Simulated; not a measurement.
**Charge state −1 of F_O in SiO2 (P3_121)**

How does the lattice of SiO2 (P3_121) respond to F_O at charge −1, and which states lie at the filling edge? The model is a cell of 72 host atoms with 1 O taken out and 1 F put in.

Method: plane-wave PAW DFT, r2SCAN, HSE06 and PBE0 form with 0.4 exact exchange; relaxation and single points of a defect supercell at fixed charge in a uniform background.

## (1) The structure

The cell holds 72 atoms: 24 Si, 47 O and 1 F. Cell: a = 9.842 Å, b = 9.842 Å, c = 10.833 Å, α = 90.0°, β = 90.0°, γ = 120.0°. It derives from SiO2 (space group P3_121). Nearest the centre at fractional (0.293, 0.428, 0.559): F14 at 0.00 Å, Si10 at 1.61 Å, Si30 at 1.62 Å, O16 at 2.62 Å, O34 at 2.62 Å, O9 at 2.62 Å, O35 at 2.64 Å, O4 at 2.65 Å. The cell carries charge −1.

Coordinates:

```xyz
72
Lattice="9.8422 0.0000 0.0000 -4.9211 8.5236 0.0000 0.0000 0.0000 10.8331" Properties=species:S:1:pos:R:3 pbc="T T T"
Si    1.3066    2.2631    0.0000
Si   -1.1539    1.9987    3.6110
Si    2.3079    0.0000    1.8055
O     0.3072    1.7610    4.2497
O     0.7818    3.6474    0.6387
O    -1.0891    3.1152    2.4442
O     1.3715    1.1466    1.1668
O     3.2424    0.6144    2.9723
O     2.7678    2.5008    4.7778
Si    1.3066    2.2631    5.4165
Si   -1.1539    1.9987    9.0276
Si    2.3079    0.0000    7.2220
O     0.3072    1.7610    9.6663
F     0.7818    3.6474    6.0552
O    -1.0891    3.1152    7.8608
O     1.3715    1.1466    6.5833
O     3.2424    0.6144    8.3889
O     2.7678    2.5008   10.1944
Si   -1.1539    6.5249    0.0000
Si   -3.6145    6.2605    3.6110
Si   -0.1527    4.2618    1.8055
O    -2.1533    6.0228    4.2497
O    -1.6787    7.9092    0.6387
O    -3.5496    7.3770    2.4442
O    -1.0891    5.4084    1.1668
O     0.7818    4.8762    2.9723
O     0.3072    6.7626    4.7778
Si   -1.1539    6.5249    5.4165
Si   -3.6145    6.2605    9.0276
Si   -0.1527    4.2618    7.2220
O    -2.1533    6.0228    9.6663
O    -1.6787    7.9092    6.0552
O    -3.5496    7.3770    7.8608
O    -1.0891    5.4084    6.5833
O     0.7818    4.8762    8.3889
O     0.3072    6.7626   10.1944
Si    6.2277    2.2631    0.0000
Si    3.7672    1.9987    3.6110
Si    7.2290    0.0000    1.8055
O     5.2283    1.7610    4.2497
O     5.7029    3.6474    0.6387
O     3.8320    3.1152    2.4442
O     6.2926    1.1466    1.1668
O     8.1635    0.6144    2.9723
O     7.6889    2.5008    4.7778
Si    6.2277    2.2631    5.4165
Si    3.7672    1.9987    9.0276
Si    7.2290    0.0000    7.2220
O     5.2283    1.7610    9.6663
O     5.7029    3.6474    6.0552
O     3.8320    3.1152    7.8608
O     6.2926    1.1466    6.5833
O     8.1635    0.6144    8.3889
O     7.6889    2.5008   10.1944
Si    3.7672    6.5249    0.0000
Si    1.3066    6.2605    3.6110
Si    4.7684    4.2618    1.8055
O     2.7678    6.0228    4.2497
O     3.2424    7.9092    0.6387
O     1.3715    7.3770    2.4442
O     3.8320    5.4084    1.1668
O     5.7029    4.8762    2.9723
O     5.2283    6.7626    4.7778
Si    3.7672    6.5249    5.4165
Si    1.3066    6.2605    9.0276
Si    4.7684    4.2618    7.2220
O     2.7678    6.0228    9.6663
O     3.2424    7.9092    6.0552
O     1.3715    7.3770    7.8608
O     3.8320    5.4084    6.5833
O     5.7029    4.8762    8.3889
O     5.2283    6.7626   10.1944
```

Screening for the image-charge correction: ε∞ = (2.49, 2.49, 2.52), ε0 = (4.64, 4.64, 4.86), computed on the host (DFPT, PBEsol, on the r2SCAN cell), and a cell off the functional's own equilibrium shifts the ionic part.

The cell's shortest repeat is 9.8 Å.

## (2) Relaxation, r2SCAN

Each atom starts 0.05 Å or so off its site in a random direction. Forces are taken at one point at (¼, ¼, ¼). The cell holds 1 electron more than the neutral one, with a uniform background that keeps it neutral on the whole.

qm1.relax/input.yaml reads:

```yaml
crystal:
  lattice:
    - [4.92110207, 0.0, 0.0]
    - [-2.46055103, 4.2617994, 0.0]
    - [0.0, 0.0, 5.41653476]
  atoms:
    - { symbol: Si, position: [0.531029, 0.531029, 0.0] }
    - { symbol: Si, position: [0.0, 0.468971, 0.666667] }
    - { symbol: Si, position: [0.468971, 0.0, 0.333333] }
    - { symbol: O, position: [0.269038, 0.413213, 0.784584] }
    - { symbol: O, position: [0.586787, 0.855825, 0.117918] }
    - { symbol: O, position: [0.144175, 0.730962, 0.451251] }
    - { symbol: O, position: [0.413213, 0.269038, 0.215416] }
    - { symbol: O, position: [0.730962, 0.144175, 0.548749] }
    - { symbol: O, position: [0.855825, 0.586787, 0.882082] }
  supercell: [2, 2, 2]
  defects: [{ substitution: { at: 13, symbol: F } }]
total_charge: -1
basis:
  ecutwfc: 500
  xc_grid: 2
hamiltonian:
  xc: r2scan
  pseudopotentials: { kind: paw, paw: { folder: soft_1 } }
kpoints:
  mp_grid: { grid: [1, 1, 1], shift: [0.25, 0.25, 0.25] }
scf:
  occupations: { method: fixed }
  max_iter: 100
output:
  forces: true
  charged_corrections:
    epsilon: [2.49, 2.49, 2.52]
    static_epsilon: [4.64, 4.64, 4.86]
    defect_position: [0.293394, 0.427912, 0.558959]
relax:
  f_tol: 0.02
  max_steps: 60
  random_displacement: { amplitude: 0.05, seed: 3007 }
checkpoint:
  write: "../qm1.relax.run"
  compress: false
  write_wavefunctions: true
  write_every: 100000
```

Started as:

```sh
> dft run input.yaml --threads 8 --pin off --max-ram 18841MiB --backend cpu --events-out ev --progress --plain --runs-dir out
```

Numbers of over 12 decimals in the logs are rounded to 6 here.

Log:

```text
[... repeated set-up lines and file paths are left out, and long positions are rounded to six places ...]
Engine: dft, aarch64-unknown-linux-gnu
Pseudopotentials: kind: paw
Pseudopotential: Si, paw, valence charge 4, recommended cutoff 500 eV (meta_gga), soft_1/Si.paw
Pseudopotential: O, paw, valence charge 6, recommended cutoff 500 eV (meta_gga), soft_1/O.paw
Pseudopotential: F, paw, valence charge 7, recommended cutoff 500 eV (meta_gga), soft_1/F.paw
Functional definition: r2SCAN
  parameter k0 = 0.174
  parameter k1 = 0.065
  parameter a1 = 4.9479
  exchange = r2scan_x(k0 = k0, k1 = k1, a1 = a1)
  correlation = r2scan_c
Crystal: 72 atoms, lattice volume = 908.797 Å³
Basis set: ecut = 500 eV, 23025 PW (Γ), exchange–correlation on 144×144×160 points (8 copies of the dense FFT grid, shifted against one another)
Bands: 265, of which v1, the nominal top of the filled ones, is band 193 counted from 1 (192 counted from 0)
Symmetry: 1 space group operations
k-points: 1
Non-local potential: Si, projectors of the file, l = 0: 2, l = 1: 2, l = 2: 1
Non-local potential: O, projectors of the file, l = 0: 2, l = 1: 2, l = 2: 1
Non-local potential: F, projectors of the file, l = 0: 2, l = 1: 2, l = 2: 1
PAW form: soft (Blöchl's): semilocal exchange-correlation on the pseudo side does not see the compensation charge
PAW frozen core: Si, regenerated for the run's functional (the file was generated under x = pbe(κ = 0.804, μ = 0.219515), c = pbe(β = 0.066725))
PAW frozen core: O, regenerated for the run's functional (the file was generated under x = pbe(κ = 0.804, μ = 0.219515), c = pbe(β = 0.066725))
PAW frozen core: F, regenerated for the run's functional (the file was generated under x = pbe(κ = 0.804, μ = 0.219515), c = pbe(β = 0.066725))
PAW one-centre angular grid: Si, 302 points (default); XC on 160 Gauss nodes
PAW one-centre angular grid: O, 302 points (default); XC on 160 Gauss nodes
PAW one-centre angular grid: F, 302 points (default); XC on 160 Gauss nodes
Initial density: superposition of atomic densities (chi_scale 0.1, normalization cell, long waves kept (reshape's long-wave potential 0.31 eV rms))
Initial wavefunctions: pseudopotential atomic-orbital guess
Functional: x = r2scan, c = r2scan; τ floored in thin density (d = 2e-4 eV/Å³)
SCF iter   1: F=—  HF=-42977.781957 eV  |F-HF|=—  |Δ(HF+E_count)|=         —  Δρ=1.30e-1  dr2=1.51e2  dr2_τ=1.64e1  ethr=3.10e-3  ⟨swp⟩=6.0  Hψ=866  notcnv=0  defer=70
preconditioner: auto → Resta (q_TF=auto, 2.365 Å⁻¹)  ε∞=2.9  [insulator: Δε(μ)=0.626 eV  Ē_g=15.254 eV  n_scr=212 (ndim 8)  ℏωp=21.0 eV  f_vac=0.005  ε∞_Penn≈2.9]
SCF iter   2: F=—  HF=-42942.763422 eV  |F-HF|=—  |Δ(HF+E_count)|=    3.50e1  Δρ=4.51e-2  dr2=9.78e0  dr2_τ=2.83e0  ethr=3.10e-3  ⟨swp⟩=5.0  Hψ=630  notcnv=0  defer=68
SCF iter   3: F=—  HF=-42945.100318 eV  |F-HF|=—  |Δ(HF+E_count)|=    2.34e0  Δρ=2.23e-2  dr2=2.48e0  dr2_τ=1.85e-1  ethr=2.53e-3  ⟨swp⟩=3.0  Hψ=399  notcnv=0  defer=69
SCF iter   4: F=—  HF=-42945.543080 eV  |F-HF|=—  |Δ(HF+E_count)|=   4.43e-1  Δρ=4.55e-3  dr2=1.14e-1  dr2_τ=1.27e-2  ethr=6.44e-4  ⟨swp⟩=3.0  Hψ=353  notcnv=0  defer=69
SCF iter   5: F=—  HF=-42945.536389 eV  |F-HF|=—  |Δ(HF+E_count)|=   6.69e-3  Δρ=1.33e-3  dr2=1.26e-2  dr2_τ=1.22e-3  ethr=2.95e-5  ⟨swp⟩=3.0  Hψ=615  notcnv=0  defer=70
SCF iter   6: F=—  HF=-42945.540247 eV  |F-HF|=—  |Δ(HF+E_count)|=   3.86e-3  Δρ=4.56e-4  dr2=3.62e-3  dr2_τ=2.01e-4  ethr=3.27e-6  ⟨swp⟩=3.0  Hψ=397  notcnv=0  defer=70
SCF iter   7: F=—  HF=-42945.541575 eV  |F-HF|=—  |Δ(HF+E_count)|=   1.33e-3  Δρ=1.32e-4  dr2=1.39e-4  dr2_τ=1.66e-5  ethr=9.37e-7  ⟨swp⟩=2.0  Hψ=412  notcnv=0  defer=70
SCF iter   8: F=—  HF=-42945.541649 eV  |F-HF|=—  |Δ(HF+E_count)|=   7.39e-5  Δρ=5.79e-5  dr2=2.21e-5  dr2_τ=3.03e-6  ethr=3.60e-8  ⟨swp⟩=2.0  Hψ=392  notcnv=0  defer=70
SCF iter   9: F=-42945.541655 eV  HF=-42945.541654 eV  |F-HF|=9.39e-7  |Δ(HF+E_count)|=   4.67e-6  Δρ=1.36e-5  dr2=1.47e-6  dr2_τ=1.25e-7  ethr=2.59e-9  ⟨swp⟩=6.0  Hψ=832  notcnv=0
SCF 1 converged in 9 iterations: F = -42945.541655 eV  dr2 = 1.47e-6
  greatest PAW one-centre occupation: 0.950 electrons in one spin orbital (limit 2), on the F atom at site 13 (counted from 0), in its partial waves of l = 0
relax step   1: F+E_penalty+E_count = -42945.54165482 eV  Δ(F+E_penalty+E_count) = +0.000e0 eV  max|allowed force component| = 4.604e0 eV/Å  Δτ_max = 0.0000 Å  (9 SCF iters, dr2 threshold 1.00e-5 eV, accepted)
[... the SCF cycles and remarks between the steps are left out from here to the last step ...]
relax step   2: F+E_penalty+E_count = -42947.78618616 eV  Δ(F+E_penalty+E_count) = -2.245e0 eV  max|allowed force component| = 2.821e0 eV/Å  Δτ_max = 0.0739 Å  (6 SCF iters, dr2 threshold 1.00e-4 eV, accepted)
relax step   3: F+E_penalty+E_count = -42949.72824931 eV  Δ(F+E_penalty+E_count) = -1.942e0 eV  max|allowed force component| = 2.208e0 eV/Å  Δτ_max = 0.1542 Å  (7 SCF iters, dr2 threshold 1.00e-4 eV, accepted)
relax step   4: F+E_penalty+E_count = -42950.54814241 eV  Δ(F+E_penalty+E_count) = -8.199e-1 eV  max|allowed force component| = 3.205e0 eV/Å  Δτ_max = 0.2000 Å  (6 SCF iters, dr2 threshold 1.00e-4 eV, accepted)
relax step   5: F+E_penalty+E_count = -42951.47059540 eV  Δ(F+E_penalty+E_count) = -9.225e-1 eV  max|allowed force component| = 2.311e0 eV/Å  Δτ_max = 0.1949 Å  (6 SCF iters, dr2 threshold 1.00e-4 eV, accepted)
relax step   6: F+E_penalty+E_count = -42952.16059808 eV  Δ(F+E_penalty+E_count) = -6.900e-1 eV  max|allowed force component| = 1.302e0 eV/Å  Δτ_max = 0.1967 Å  (6 SCF iters, dr2 threshold 1.00e-4 eV, accepted)
relax step   7: F+E_penalty+E_count = -42952.62592000 eV  Δ(F+E_penalty+E_count) = -4.653e-1 eV  max|allowed force component| = 6.773e-1 eV/Å  Δτ_max = 0.2000 Å  (6 SCF iters, dr2 threshold 1.00e-4 eV, accepted)
relax step   8: F+E_penalty+E_count = -42952.97468888 eV  Δ(F+E_penalty+E_count) = -3.488e-1 eV  max|allowed force component| = 5.209e-1 eV/Å  Δτ_max = 0.2000 Å  (6 SCF iters, dr2 threshold 1.00e-4 eV, accepted)
relax step   9: F+E_penalty+E_count = -42953.25466174 eV  Δ(F+E_penalty+E_count) = -2.800e-1 eV  max|allowed force component| = 6.864e-1 eV/Å  Δτ_max = 0.2000 Å  (6 SCF iters, dr2 threshold 7.35e-5 eV, accepted)
relax step  10: F+E_penalty+E_count = -42953.54235737 eV  Δ(F+E_penalty+E_count) = -2.877e-1 eV  max|allowed force component| = 1.083e0 eV/Å  Δτ_max = 0.1977 Å  (6 SCF iters, dr2 threshold 1.00e-4 eV, accepted)
[...]
relax step  15: F+E_penalty+E_count = -42954.54464678 eV  Δ(F+E_penalty+E_count) = -2.824e-2 eV  max|allowed force component| = 3.963e-1 eV/Å  Δτ_max = 0.2000 Å  (6 SCF iters, dr2 threshold 3.51e-5 eV, accepted)
relax step  16: F+E_penalty+E_count = -42954.55897410 eV  Δ(F+E_penalty+E_count) = -1.433e-2 eV  max|allowed force component| = 2.983e-1 eV/Å  Δτ_max = 0.0510 Å  (6 SCF iters, dr2 threshold 5.46e-5 eV, accepted)
relax step  17: F+E_penalty+E_count = -42954.56693792 eV  Δ(F+E_penalty+E_count) = -7.964e-3 eV  max|allowed force component| = 1.654e-1 eV/Å  Δτ_max = 0.0545 Å  (5 SCF iters, dr2 threshold 5.04e-5 eV, accepted)
relax step  18: F+E_penalty+E_count = -42954.57103874 eV  Δ(F+E_penalty+E_count) = -4.101e-3 eV  max|allowed force component| = 3.043e-2 eV/Å  Δτ_max = 0.0178 Å  (5 SCF iters, dr2 threshold 8.41e-6 eV, accepted)
relax step  19: F+E_penalty+E_count = -42954.57144529 eV  Δ(F+E_penalty+E_count) = -4.065e-4 eV  max|allowed force component| = 1.326e-2 eV/Å  Δτ_max = 0.0107 Å  (6 SCF iters, accepted)
relax step  20: F+E_penalty+E_count = -42954.57189909 eV  Δ(F+E_penalty+E_count) = -4.538e-4 eV  max|allowed force component| = 1.936e-2 eV/Å  Δτ_max = 0.0209 Å  (7 SCF iters, accepted)
relax step  21: F+E_penalty+E_count = -42954.57225422 eV  Δ(F+E_penalty+E_count) = -3.551e-4 eV  max|allowed force component| = 3.844e-2 eV/Å  Δτ_max = 0.0311 Å  (7 SCF iters, accepted)
relax step  22: F+E_penalty+E_count = -42954.57248086 eV  Δ(F+E_penalty+E_count) = -2.266e-4 eV  max|allowed force component| = 2.097e-2 eV/Å  Δτ_max = 0.0144 Å  (5 SCF iters, dr2 threshold 1.48e-6 eV, accepted)
SCF iter   1: F=—  HF=-42954.570497 eV  |F-HF|=—  |Δ(HF+E_count)|=         —  Δρ=3.95e-4  dr2=9.03e-4  dr2_τ=1.50e-2  ethr=2.38e-6  ⟨swp⟩=5.0  Hψ=554  notcnv=0  defer=70
SCF iter   2: F=—  HF=-42954.571995 eV  |F-HF|=—  |Δ(HF+E_count)|=   1.50e-3  Δρ=2.17e-4  dr2=3.12e-4  dr2_τ=1.55e-5  ethr=2.34e-7  ⟨swp⟩=2.0  Hψ=468  notcnv=0  defer=70
SCF iter   3: F=—  HF=-42954.571918 eV  |F-HF|=—  |Δ(HF+E_count)|=   7.62e-5  Δρ=7.87e-5  dr2=2.81e-5  dr2_τ=6.48e-6  ethr=8.07e-8  ⟨swp⟩=2.0  Hψ=391  notcnv=0  defer=67
SCF iter   4: F=—  HF=-42954.572688 eV  |F-HF|=—  |Δ(HF+E_count)|=   7.69e-4  Δρ=2.96e-5  dr2=3.34e-6  dr2_τ=4.59e-7  ethr=7.27e-9  ⟨swp⟩=2.0  Hψ=391  notcnv=0  defer=67
SCF iter   5: F=—  HF=-42954.572690 eV  |F-HF|=—  |Δ(HF+E_count)|=   2.17e-6  Δρ=1.06e-5  dr2=5.99e-7  dr2_τ=6.38e-8  ethr=8.64e-10  ⟨swp⟩=2.0  Hψ=391  notcnv=0  defer=67
SCF iter   6: F=-42954.572690 eV  HF=-42954.572690 eV  |F-HF|=1.25e-8  |Δ(HF+E_count)|=   2.07e-7  Δρ=2.55e-6  dr2=3.58e-8  dr2_τ=2.97e-9  ethr=2.59e-11  ⟨swp⟩=4.0  Hψ=1094  notcnv=0
SCF 23 converged in 6 iterations: F = -42954.572690 eV  dr2 = 3.58e-8
relax step  23: F+E_penalty+E_count = -42954.57268990 eV  Δ(F+E_penalty+E_count) = -2.090e-4 eV  max|allowed force component| = 1.744e-2 eV/Å  Δτ_max = 0.0087 Å  (6 SCF iters, accepted)
NSCF: frozen V_eff on 1 k-points
the band table was solved once a step of the walk had ended and its energy, with any forces and stress, was formed, with the checks that follow a solve (1430 applications of the Hamiltonian). They found nothing against the state; [...]
iter 1 solved again at ethr=9.28e-12 eV; its pass at ethr=3.10e-3 eV (dr2=3.58e-8 eV) is discarded
SCF iter   1: F=—  HF=-42954.572690 eV  |F-HF|=—  |Δ(HF+E_count)|=         —  Δρ=2.55e-6  dr2=3.59e-8  dr2_τ=2.97e-9  ethr=9.28e-12  ⟨swp⟩=1.0  Hψ=736  notcnv=0
SCF iter   2: F=-42954.572690 eV  HF=-42954.572690 eV  |F-HF|=1.53e-9  |Δ(HF+E_count)|=   2.63e-9  Δρ=9.61e-7  dr2=6.30e-9  dr2_τ=4.54e-10  ethr=9.28e-12  ⟨swp⟩=4.0  Hψ=754  notcnv=0
SCF 24 converged in 2 iterations: F = -42954.572690 eV  dr2 = 6.30e-9
NSCF: frozen V_eff on 1 k-points
the band table was solved once a step of the walk had ended and its energy, with any forces and stress, was formed, with the checks that follow a solve (928 applications of the Hamiltonian). They found nothing against the state; [...]
SCF converged after 2 iterations
Free energy (F): -42954.572690 eV
Harris-Foulkes:  -42954.572690 eV  (|F-HF|=1.53e-9)
Internal energy: -42954.572690 eV  (E = F + TS)
E sigma→0 (E₀):  -42954.572690 eV
Fermi energy:    3.911530 eV
--- Per-component energies (eV) ---
  E_band       = -1930.358018
  E_kinetic    = 9441.199810
  E_local      = -23722.500077  (includes V_loc(G=0)·N_el)
  E_nonlocal   = 3028.269586
  E_hartree    = 8739.363472
  E_xc         = -4735.182456
  E_vxc        = -6243.961790  (∫ρ·V_xc dr)
  E_paw        = -20447.981335  (= ΣΔE_a)
  E_vpaw       = -2302.915730  (= ΣTr[D̂ρ^β])
  E_aug_tail   = 0.013608  (compensation charges beyond the density's cutoff)
  E_vtau       = 390.810309  (kinetic-family band-sum trace: ∫τ·v_τ [+ j·A + Jᵃ·Aᵃ] dr)
  E_ewald      = -15254.388280
  E_core_change = -3.367019  (= ΣΔE_core)
  E_smearing   = -0.000000  (= −TS)
  E_closure    = -0.000000  (closes the sum)
  E_deformation_potential = -11.841002  (in the stress; not in F)
  Σ components = -42954.572690   (vs F -42954.572690, Δ=0.00e0)
--- Forces (eV/Å), atoms counted from 1 ---
  atom   1  Si     0.00000933    -0.00230858     0.00232061
  atom   2  Si     0.00285295    -0.00187224     0.00427805
  [... 1 atom left out ...]
  atom   4  O     -0.00705627     0.00110437    -0.00398833
  [... 4 atoms left out ...]
  atom   9  O      0.00834993    -0.00565092    -0.00940835
  atom  10  Si    -0.00559696     0.01739872    -0.00584138
  [... 3 atoms left out ...]
  atom  14  F     -0.00270469    -0.01015463     0.00600301
  atom  15  O     -0.00615722     0.00160179    -0.00125007
  atom  16  O     -0.00319095     0.00406268     0.00171683
  [... 9 atoms left out ...]
  atom  26  O     -0.00231628     0.00133340     0.00428470
  [... 3 atoms left out ...]
  atom  30  Si     0.00559232    -0.00564392     0.00028298
  [... 3 atoms left out ...]
  atom  34  O      0.00539077    -0.00260625    -0.00394888
  atom  35  O     -0.00102918     0.00274603     0.00024249
  [... 37 atoms left out ...]
  max |Σ_I F_I| component: 1.55e-3 eV/Å
--- Charged-cell corrections in eV (Makov–Payne, q = -1.000 e, ε = [4.640, 4.640, 4.860]) ---
  F (periodic)     = -42954.572690  (uncorrected; the corrections below are reported, never added to it)
  E_corr1          = +0.447975  (monopole, q²α_M/2ε̄L, of the cell on which ε is isotropic)
  F Makov-Payne    = -42954.124715  (F + E_corr1; no measured alignment; for a localised charge, not one spread in a band: unchecked)
  no potential alignment in this run, which stands beside a crystal: run the host's input off dft write-host-input, and read the two finished runs by dft place-levels (neither reads a slab, a wire or a sheet, whose cell leaves a vacuum)
--- Band table (eV) ---
  k-point 0: bands = ["-19.9170", "-18.2445", "-18.0914", "-18.0642", [... 257 left out ...] "14.9329", "14.9745", "15.0415", "15.0521"]
--- Relaxed structure (23 steps of the walk, 23 accepted, 0 SCFs on fresh bases) ---
  F+E_penalty+E_count = -42954.57268990 eV   max|allowed force component| = 1.744e-2 eV/Å
  atoms:
    - { symbol: Si, position: [0.251620, 0.253507, 0.001374] }
    - { symbol: Si, position: [0.016891, 0.244445, 0.342910] }
    [... 1 atom left out ...]
    - { symbol: O, position: [0.142140, 0.210824, 0.407977] }
    [... 4 atoms left out ...]
    - { symbol: O, position: [0.435486, 0.279877, 0.460060] }
    - { symbol: Si, position: [0.284975, 0.300841, 0.512230] }
    [... 3 atoms left out ...]
    - { symbol: F, position: [0.368725, 0.479109, 0.438890] }
    - { symbol: O, position: [0.067048, 0.351547, 0.727886] }
    - { symbol: O, position: [0.220699, 0.141861, 0.609491] }
    [... 9 atoms left out ...]
    - { symbol: O, position: [0.396021, 0.613753, 0.236042] }
    [... 3 atoms left out ...]
    - { symbol: Si, position: [0.235761, 0.458989, 0.657599] }
    [... 3 atoms left out ...]
    - { symbol: O, position: [0.212895, 0.599847, 0.596297] }
    - { symbol: O, position: [0.365455, 0.549918, 0.769564] }
    [... 37 atoms left out ...]
```

Elapsed: 3.5 min, on 8 threads of Arm Neoverse V1, shared host; peak memory 2.2 GiB.

Relaxation path (22 of 23):

```csv
step,energy less that of the first step (eV),largest force component (eV/Å)
1,0.0000,4.6043
2,-2.2445,2.8214
3,-4.1866,2.2082
4,-5.0065,3.2051
5,-5.9289,2.3115
6,-6.6189,1.3016
7,-7.0843,0.6773
8,-7.4330,0.5209
9,-7.7130,0.6864
10,-8.0007,1.0827
11,-8.3586,1.3344
13,-8.8260,0.5928
14,-8.9748,0.3496
15,-9.0030,0.3963
16,-9.0173,0.2983
17,-9.0253,0.1654
18,-9.0294,0.0304
19,-9.0298,0.0133
20,-9.0302,0.0194
21,-9.0306,0.0384
22,-9.0308,0.0210
23,-9.0310,0.0174
```

The atoms that moved most (Å, from the sites as typed, ahead of the random displacement, the mean shift of all atoms taken out):

```csv
atom,dx,dy,dz,length
F14,0.494,0.443,-1.295,1.455
O26,0.100,0.361,-0.410,0.555
Si30,0.219,-0.343,-0.093,0.418
O34,0.237,-0.289,-0.118,0.392
O60,-0.010,0.334,0.182,0.380
Si10,0.022,0.307,0.138,0.338
O6,0.114,0.199,0.222,0.320
O32,-0.017,-0.250,0.141,0.288
```

The largest force component ends at 0.0174 eV/Å, within the tolerance of 0.02 eV/Å. The energy fell by 9.03 eV, counted from the randomly displaced start.

Neighbours of F14 at the end:

```csv
atom,distance (Å)
Si10,1.715
O9,2.370
O4,2.484
O26,2.510
Si56,2.601
Si30,2.666
O58,2.680
O27,2.831
```

Among the bonds that opened: F14–Si30 1.62 to 2.67 Å.

Among the atoms that came to bonding distance: Si30–Si10 2.43 Å (from 3.06).

(Continued in part 2 of 3.)

[Logs are printed without paths, hosts, clocks, repeated set-up lines and the standing remarks that a program may print on its own settings, such as how far it seeks lower states.]

[Hosts, paths, dates, database ids (printed as entryN), source tags and the programs' standing remarks are cut or masked in the printed files.]

[A defect's name tells the site on which it was built; relaxed atoms can leave that site.]

[For some hosts the program warned that the k-mesh of the response run may be too coarse for force constants and the static dielectric constant; such warnings are not shown here.]
